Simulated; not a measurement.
# Bands by layer and vacuum level of the (100) face of In (6-atom slab), part 2 of 3

Wanted: the bands by layer, the work function or ionisation potential, and valence spectra of the (100) face of In (6-atom slab).

DFT, PBE, plane-wave PAW, default files, scalar-relativistic (the session's first sound run).

So far, work function, upper face (eV): step 3 (relaxation) 3.77.

## Step 4: Layer-resolved bands, DOS and potential

The main run: bands along the zone's path, each state's share in the top and middle regions, the DOS and the planar potential.

Contents of input.yaml:

```yaml
crystal:
  lattice:
    - [3.25094, 0.0, 0.0]
    - [0.0, 4.9474, 0.0]
    - [0.0, 0.0, 21.12735]
  atoms:
    - { symbol: In, position: [1.0, 1.0, 0.6893554716] }
    - { symbol: In, position: [0.5, 0.5, 0.6169536254] }
    - { symbol: In, position: [1.0, 1.0, 0.538468383] }
    - { symbol: In, position: [0.5, 0.5, 0.461531617] }
    - { symbol: In, position: [1.0, 1.0, 0.3830463746] }
    - { symbol: In, position: [0.5, 0.5, 0.3106445284] }
kpoints:
  mp_grid: { grid: [12, 8, 1] }
scf:
  occupations: { method: fermi_dirac, width: 0.05 }
  n_extra_bands: 11
hamiltonian:
  xc: pbe
  pseudopotentials: { kind: paw }
output:
  forces: true
  write_potential: true
  volumetric_format: []
  efg: { contact_densities: true }
  dos:
    projected: true
    de: 0.05
    e_range: [-30, 12]
    method: { smearing: { sigma: 0.15, scheme: gaussian } }
  eigenstates:
    kpoints:
      - [0.5, 0.0, 0.0]
      - [0.46428571, 0.0, 0.0]
      - [0.42857143, 0.0, 0.0]
      - [0.39285714, 0.0, 0.0]
      - [0.35714286, 0.0, 0.0]
      - [0.32142857, 0.0, 0.0]
      # [... 40 more points ...]
      - [0.5, 0.1, 0.0]
      - [0.5, 0.05, 0.0]
    e_range: [-8.0, 4.0]
    unfold:
      supercell_matrix: [[1, 0, 0], [0, 1, 0], [0, 0, 1]]
      layers:
        axis: 3
        edges: [0.121316, 0.422289, 0.422389, 0.577611, 0.577711, 0.878683]
```

Started as:

```sh
$ dft run input.yaml --threads 4 --pin off --max-ram 12288MiB --backend cpu --events-out ev --progress --plain --runs-dir out
```

Numbers of over 12 decimals in the logs are rounded to 6 here.

The program printed:

```text
[...]
Crystal: 6 atoms, lattice volume = 339.806 Å³
Basis set: ecut = 420 eV, 6685 PW (Γ), exchange–correlation on 48×72×288 points (8 copies of the dense FFT grid, shifted against one another)
Bands: 50, of which v1, the nominal top of the filled ones, is band 39 counted from 1 (38 counted from 0)
Symmetry: 8 space group operations
[...]
k-points: 35 of 96
[...]
SCF iter   1: F=—  HF=-33586.359611 eV  |F-HF|=—  |Δ(HF+E_count)|=         —  Δρ=9.97e-4  dr2=1.04e-2  ethr=1.77e-3  ⟨swp⟩=6.8  Hψ=6794  notcnv=0  defer=27
[...]
SCF iter   6: F=-33586.352474 eV  HF=-33586.352474 eV  |F-HF|=1.64e-8  |Δ(HF+E_count)|=   1.49e-6  Δρ=3.98e-6  dr2=5.69e-8  ethr=1.28e-10  ⟨swp⟩=16.5  Hψ=15548  notcnv=0
SCF 1 converged in 6 iterations: F = -33586.352474 eV  dr2 = 5.69e-8
[...]
SCF converged after 6 iterations
Free energy (F): -33586.352474 eV
[...]
Internal energy: -33586.324293 eV  (E = F + TS)
E sigma→0 (E₀):  -33586.338384 eV
Entropy (-TS):   -0.028181 eV (-4.697 meV/atom)
Fermi energy:    2.797736 eV
[...]
--- Forces (eV/Å), atoms counted from 1 ---
  atom   1  In     0.00000000     0.00000000    -0.02524051
  atom   2  In     0.00000000     0.00000000     0.05141334
  atom   3  In     0.00000000     0.00000000    -0.10604055
  atom   4  In     0.00000000     0.00000000     0.10604055
  atom   5  In     0.00000000     0.00000000    -0.05141334
  atom   6  In     0.00000000     0.00000000     0.02524051
  max |Σ_I F_I| component: 0.00e0 eV/Å
[...]
atom   1  In V_zz =    -7.231266   η = 0.3439   by run symmetry: allowed
            electrostatic potential = -7931.046942 V   contact ρ = 1133097.720141 e/Å³
  atom   2  In V_zz =    +4.174017   η = 0.3452   by run symmetry: allowed
            electrostatic potential = -7931.098880 V   contact ρ = 1133077.729773 e/Å³
  atom   3  In V_zz =    -3.462333   η = 0.4148   by run symmetry: allowed
            electrostatic potential = -7931.118697 V   contact ρ = 1133072.593057 e/Å³
  atom   4  In V_zz =    -3.462333   η = 0.4148   by run symmetry: allowed
            electrostatic potential = -7931.118697 V   contact ρ = 1133072.593057 e/Å³
  atom   5  In V_zz =    +4.174017   η = 0.3452   by run symmetry: allowed
            electrostatic potential = -7931.098880 V   contact ρ = 1133077.729773 e/Å³
  atom   6  In V_zz =    -7.231266   η = 0.3439   by run symmetry: allowed
            electrostatic potential = -7931.046942 V   contact ρ = 1133097.720141 e/Å³
--- Band table (eV; the first three rows and the last of 35) ---
  k-point 0: bands = [... 35 lower, 0.0440, 0.4808, 1.5325, 2.2542, 3.1374, 3.3025, 3.7997, 5.2428, ... 7 higher]
  k-point 1: bands = [... 35 lower, -0.6694, 1.1868, 1.8978, 1.9321, 3.2222, 3.5904, 4.4552, 5.0176, ... 7 higher]
  k-point 2: bands = [... 35 lower, -1.5983, 0.7892, 1.1533, 2.9989, 3.2122, 4.2091, 5.2480, 5.6144, ... 7 higher]
  k-point 34: bands = [... 35 lower, -0.2499, 0.7186, 0.7186, 0.9266, 0.9266, 2.1735, 2.1735, 3.8145, ... 7 higher]
```

The job ended after 22 s (4 threads of Arm Neoverse V1, shared host; peak memory 1.1 GiB; 83 s of CPU time).

This step gave:

```
free energy                                    : -33586.3525 eV
energy at zero smearing                        : -33586.3384 eV
smearing term TS                               : 0.02818 eV
Fermi energy                                   : 2.798 eV
share of occupied states in no projected shell : 0.0017 of the occupied states in the window
DOS at the Fermi level                         : 3.280 states/eV/cell
work function, upper face                      : 3.692 eV
work function, lower face                      : 3.692 eV
```

A(k,E), total over k along the path and E. Zero: Fermi level.

Ten even steps from '0' (0.0 eV⁻¹) to '9' (7.3 eV⁻¹), each cell a mean:
```
340333000121100000014200002303
321033200111000000054200033001
624334222121000000251225410029
231301345222220004324140000041
022141000212214551002530000430
125532222210010000004323335510
302311200010000000024502236755
120010022220000000130030033000
000202100224220002400225522000
122242222000103442000056693000
202102543000021000000152312454
121200012400000000000307300000
001010000020000000003022430000
130002000011000000041033225200
311000222233320001410322440354
211100000001102354003220024100
310100000000122200022300000454
111011000000210000333100000000
011001200002321014322000000000
000100022220012451230000000000
001110000000012004400000000000
000111000000212551000000000000
```
Columns: k along the path (Å⁻¹) from 0 to 3.20; rows upwards: E (eV) from -7.7 to 2.03.

A(k,E), top over k along the path and E. Zero: Fermi level.

Ten even steps from '_' (0.00 eV⁻¹) to '@' (2.32 eV⁻¹), each cell a mean:
```
--++__--==--______..--::..____________..==--________::==__::
--::::__====::____::....______________**++::______==--______
**::++======------..::..____________::**::::::++++::____::@@
::--..==__..--==++----------____..++==::==..==________..++..
__::..::==::______::..::::..++****..____::**--________++--__
..::======------::--..____::____________----::------**++..__
==__----__::--....__..________________::==**__::::==####****
..::____..____::----::______________..--____==____==--______
__..__::__....____::--++--::______--==____::--**##::..______
..::::::==::......______....--++==--________++####%%--______
--__--..__::++--::________::::____________..==..::..::++++==
..::..::______..--==______________________--__##--__________
______..::__________::__________________--__----++==________
..--______::________....______________==..__==::..--**--____
==....______::::::::--==--::______..==..__++::..----__==##**
::......______________..::__::--++==____==--::____..--..____
::..__..________________..::::::______----::__________--==--
__....__....____________....________==--::..________________
__..::____..::________::----::__..**==....__________________
______::______::::::::____..--****....::____________________
____....::________________..::____----______________________
______....::____________::::::--==..________________________
```
Columns: k along the path (Å⁻¹) from 0 to 3.20; rows upwards: E (eV) from -7.7 to 2.03.

A(k,E), middle over k along the path and E. Zero: Fermi level.

Ten even steps from '_' (0.00 eV⁻¹) to '@' (2.64 eV⁻¹), each cell a mean:
```
++::__::..::______..::__..______________::..________..::__==
--::____::::..____......______________++::::______--::____..
##::::::--==::....__....____________..--__::::====..____::@@
::--::::__..--++++::..::....______::..--::..--__________--..
__----..--..______..__::..__::::--______::----________::==__
__..++**::............____..____________==::::------==**..__
::__::--..__________..________________..====__::::::==**--==
__..____::..____....--______________..::__....____..==______
______..__--::____::..--::..______::==____--..----::--______
__....::++::::----______..__::====::________**----@@::______
::__::::__::++++==..______::..____________..++::==..::======
........______....--______________________--__**==__________
____..__..__________..__________________--__....::..________
__--______..________..________________--..__..==--..::..____
......______........----::..______..--..__..--::++++__..::::
........______________::..__::--++==____....==____--**::____
==____..______________....::::::________..==__________**##**
....____....____________::..________....==::________________
__::______....________::::::______....----__________________
__....________::::::::____::..::::__--==____________________
____::______________________::____++++______________________
______::____________________--##%%::________________________
```
Columns: k along the path (Å⁻¹) from 0 to 3.20; rows upwards: E (eV) from -7.7 to 2.03.

Peaks of A(k,E) at the labelled points: for each region the eleven nearest the zero at most, each over 6 % of that point's highest, and the highest may be left out; weight and spread sum the levels within three half widths or 0.3 eV, so near peaks share levels. Peaks of the spectral function, the first 40 of 81 rows:

```
point  weight on  E (eV)  A (1/eV)  weight near the peak  rms spread of levels (eV)
    X      total   -5.34     12.77                     2                          0
    X      total    -4.4     12.79                     2                          0
    X      total   -2.74     12.65                     2                          0
    X      total    -0.8     12.78                     2                          0
    X      total    0.94     13.92                     4                      0.071
    X      total    1.08     14.07                     4                      0.071
    X      total    1.88     12.91                     2                          0
    X        top   -5.34     3.058                 0.478                          0
    X        top    -4.4     5.349                 0.838                          0
    X        top   -2.74      4.29                 0.678                          0
    X        top    -0.8      4.71                 0.738                          0
    X        top    0.94     5.513                 1.268                      0.067
    X        top    1.08      3.39                 1.268                      0.067
    X        top    1.88     3.039                 0.467                          0
    X     middle   -5.34     6.649                 1.044                          0
    X     middle    -4.4     2.082                 0.323                          0
    X     middle   -2.74     4.072                 0.644                          0
    X     middle    -0.8     3.348                 0.524                          0
    X     middle    0.96      2.98                 1.463                       0.06
    X     middle    1.08     7.284                 1.463                       0.06
    X     middle    1.88     6.827                 1.064                          0
    Γ      total   -2.92     6.959                     2                      0.083
    Γ      total   -2.76     6.934                     2                      0.083
    Γ      total   -2.32     6.501                     1                          0
    Γ      total   -1.26     6.377                     1                          0
    Γ      total   -0.54     6.425                     1                          0
    Γ      total    0.34     6.983                     2                      0.083
    Γ      total     0.5     6.975                     2                      0.083
    Γ      total       1     6.492                     1                          0
    Γ        top   -2.92      2.76                 0.628                      0.079
    Γ        top   -2.76     1.612                 0.628                      0.079
    Γ        top   -2.32      1.57                  0.24                          0
    Γ        top   -1.26      2.75                 0.432                          0
    Γ        top   -0.54     2.496                 0.389                          0
    Γ        top    0.34     2.168                 0.634                      0.082
    Γ        top     0.5     2.266                 0.634                      0.082
    Γ        top       1     2.661                 0.412                          0
    Γ     middle   -2.92     1.435                 0.742                      0.071
    Γ     middle   -2.76     3.705                 0.742                      0.071
    Γ     middle   -2.32     3.357                  0.52                          0
```

The DOS has structure finer than the step of the table below, so its rows give means over 1 eV, whole bins alone (the curve runs from -16.8 to 3.42 eV). Peaks (eV: height): total -14.6: 124; In 5p -0.7: 3.39, 0.5: 3.38, 1.4: 2.78, 2.9: 3.97; In 5s -4.5: 1.96, -4.1: 1.86, -2.8: 1.63, -2.1: 1.48; In 4d -14.6: 123.

DOS against E, zero at the Fermi level; means over each step; values in states/eV/cell:

```
E (eV)   total   In 5p    In 5s    In 4d
   -16       0       0        0        0
   -15    37.3  0.0933   0.0422     37.2
   -14    22.7  0.0416  0.00889     22.6
   -13       0       0        0        0
   -12       0       0        0        0
   -11       0       0        0        0
   -10  4.6e-4  5.7e-5   4.0e-4        0
    -9   0.450   0.135    0.314   4.6e-4
    -8    1.07   0.479    0.584  0.00365
    -7    1.32   0.664    0.644  0.00765
    -6    1.89   0.919    0.948   0.0141
    -5    2.05   0.894     1.13   0.0182
    -4    2.69    1.01     1.65   0.0224
    -3    1.95   0.701     1.22   0.0114
    -2    2.34    1.48    0.822   0.0104
    -1    2.94    2.36    0.530   0.0159
     0    3.09    2.26    0.760   0.0142
     1    3.40    2.59    0.710   0.0148
     2    3.42    2.62    0.648   0.0125
```

Simulated valence spectra by photon energy, shown to 13 eV, since a deeper line would dwarf them at some energies; the 100 % can be that line's tail at the edge; this run's widths, added to any smearing of the DOS itself: Gaussian 0.6 eV, Lorentzian 0.05 eV plus 0.08 an eV of depth. The intensity by binding energy, zero at the Fermi level; values in % of the maximum within 13 eV:

```
binding energy (eV)  21.2 eV  40.8 eV  1486.7 eV  5950 eV
                 -1     1.55     1.17       1.28     1.83
                  0     43.6     2.00       4.68     15.3
                  1     89.9     2.92       7.82     26.7
                  2     57.6     2.87       7.93     29.4
                  3     32.8     3.06       8.31     32.2
                  4     39.3     3.78       10.1     38.9
                  5     36.1     4.09       9.10     31.5
                  6     32.8     4.62       8.69     26.7
                  7     24.7     5.39       8.37     21.6
                  8     17.6     6.77       9.15     19.9
                  9     7.19     9.02       10.2     15.9
                 10     1.92     13.2       13.4     14.8
                 11    0.889     21.5       21.5     22.0
                 12        -     41.1       41.0     41.2
```

Maxima picked by a test of local sharpness, so broad peaks and shoulders can be missing; peaks within 0.45 eV of a curve's cut are left out. Valence peaks, by row:

```
photon energy (eV)  binding energy (eV)  height (% of the maximum within 13 eV)  main shell  its share (%)
              21.2                 4.15                                   39.73       In 5p          96.66
              21.2                  0.7                                     100       In 5p          99.44
              40.8                14.55                                   625.9       In 4d          99.99
              1487                14.55                                   619.5       In 4d          99.96
              1487                  4.2                                   10.24       In 5s             54
              1487                 0.65                                   8.556       In 5p          51.08
              5950                14.55                                   617.9       In 4d          99.83
              5950                  4.1                                   39.16       In 5s          77.32
              5950                 2.75                                   33.33       In 5s          76.37
              5950                 0.65                                   30.06       In 5p          50.56
```

The planar mean, electrostatic potential oscillates, so the rows of the table below give means over windows of 1.61 Å about each position, cut where the curve ends. Its maxima inside the range that stand out by 2 % of the span (Å: eV): 7.3: -4.89, 8.9: -3.60, 10.6: -3.86, 12.2: -3.60, 13.8: -4.89. Its minima: 6.7: -6.17, 8.1: -6.38, 9.7: -6.22, 11.4: -6.22, 13.1: -6.38, 14.4: -6.17.

From the Fermi level. Planar mean, electrostatic potential against z; means over each step:

```
z (Å)  planar mean, electrostatic potential (eV)
 0.81                                       3.69
 2.42                                       3.69
 4.02                                       3.59
 5.63                                     -0.227
 7.24                                      -5.68
 8.85                                      -5.04
10.46                                      -5.17
12.07                                      -5.03
13.68                                      -5.71
15.29                                      -1.35
16.90                                       3.53
18.51                                       3.69
20.12                                       3.69
```

Broadened DOS, unweighted empty DOS against E, zero at the Fermi level; read off at these points:

```
E (eV)  broadened DOS, unweighted empty DOS (states/eV/cell)
 -0.93                                                5.2e-4
 -0.72                                               0.00781
 -0.53                                                0.0670
 -0.42                                                 0.160
 -0.23                                                 0.628
 -0.03                                                  1.56
  0.17                                                  2.68
  0.28                                                  3.15
  0.47                                                  3.68
  0.57                                                  3.74
  0.68                                                  3.67
  0.88                                                  3.39
  0.97                                                  3.27
  1.18                                                  3.17
  1.38                                                  3.22
  1.57                                                  3.20
  1.68                                                  3.14
  1.88                                                  3.08
  2.08                                                  3.33
  2.27                                                  3.87
  2.38                                                  4.14
  2.58                                                  4.52
  2.77                                                  4.68
```

The spectra weight each projected shell by its atomic cross section (Dirac–Hartree–Slater) and angular factor, for unpolarised light with the analyser at 54.7° from the beam. Broadening, on top of any smearing of the DOS itself: a Gaussian of 0.6 eV and a Lorentzian of 0.05 eV plus 0.08 times the binding energy (full widths), Fermi edge at 77 K. Each atom is damped by exp[−depth/(λ cos θ)], θ = 60° from the normal, λ from the universal curve. Curves are cut 10 eV under the photon energy, above any shell that the free atom's threshold puts out of reach, or at the lower edge of the window: 11.2 eV at 21.2 eV, 16.8 eV at 40.8 eV, 16.8 eV at 1486.7 eV and 16.8 eV at 5950 eV. Dipole terms alone, which is rough above 3 keV; no background, satellites or final-state effects.

How the area divides among the shells (%):

```
shell  21.2 eV  40.8 eV  1486.7 eV  5950 eV
In 5s      1.8      0.2        2.1     10.4
In 5p     98.2      0.3        1.2      3.8
In 4d      0.0     99.5       96.6     85.7
```

(Part 2 of 3 ends here.)

[Logs are printed without paths, hosts, clocks, repeated set-up lines and the standing remarks that a program may print on its own settings, such as how far it seeks lower states.]

[Hosts, paths, dates, database ids (printed as entryN), source tags and the programs' standing remarks are cut or masked in the printed files.]

[Maps of the electrostatic potential energy from the program leave out the sawtooth potential of an applied field or a dipole correction, so their vacuum need not be flat; work functions include it.]
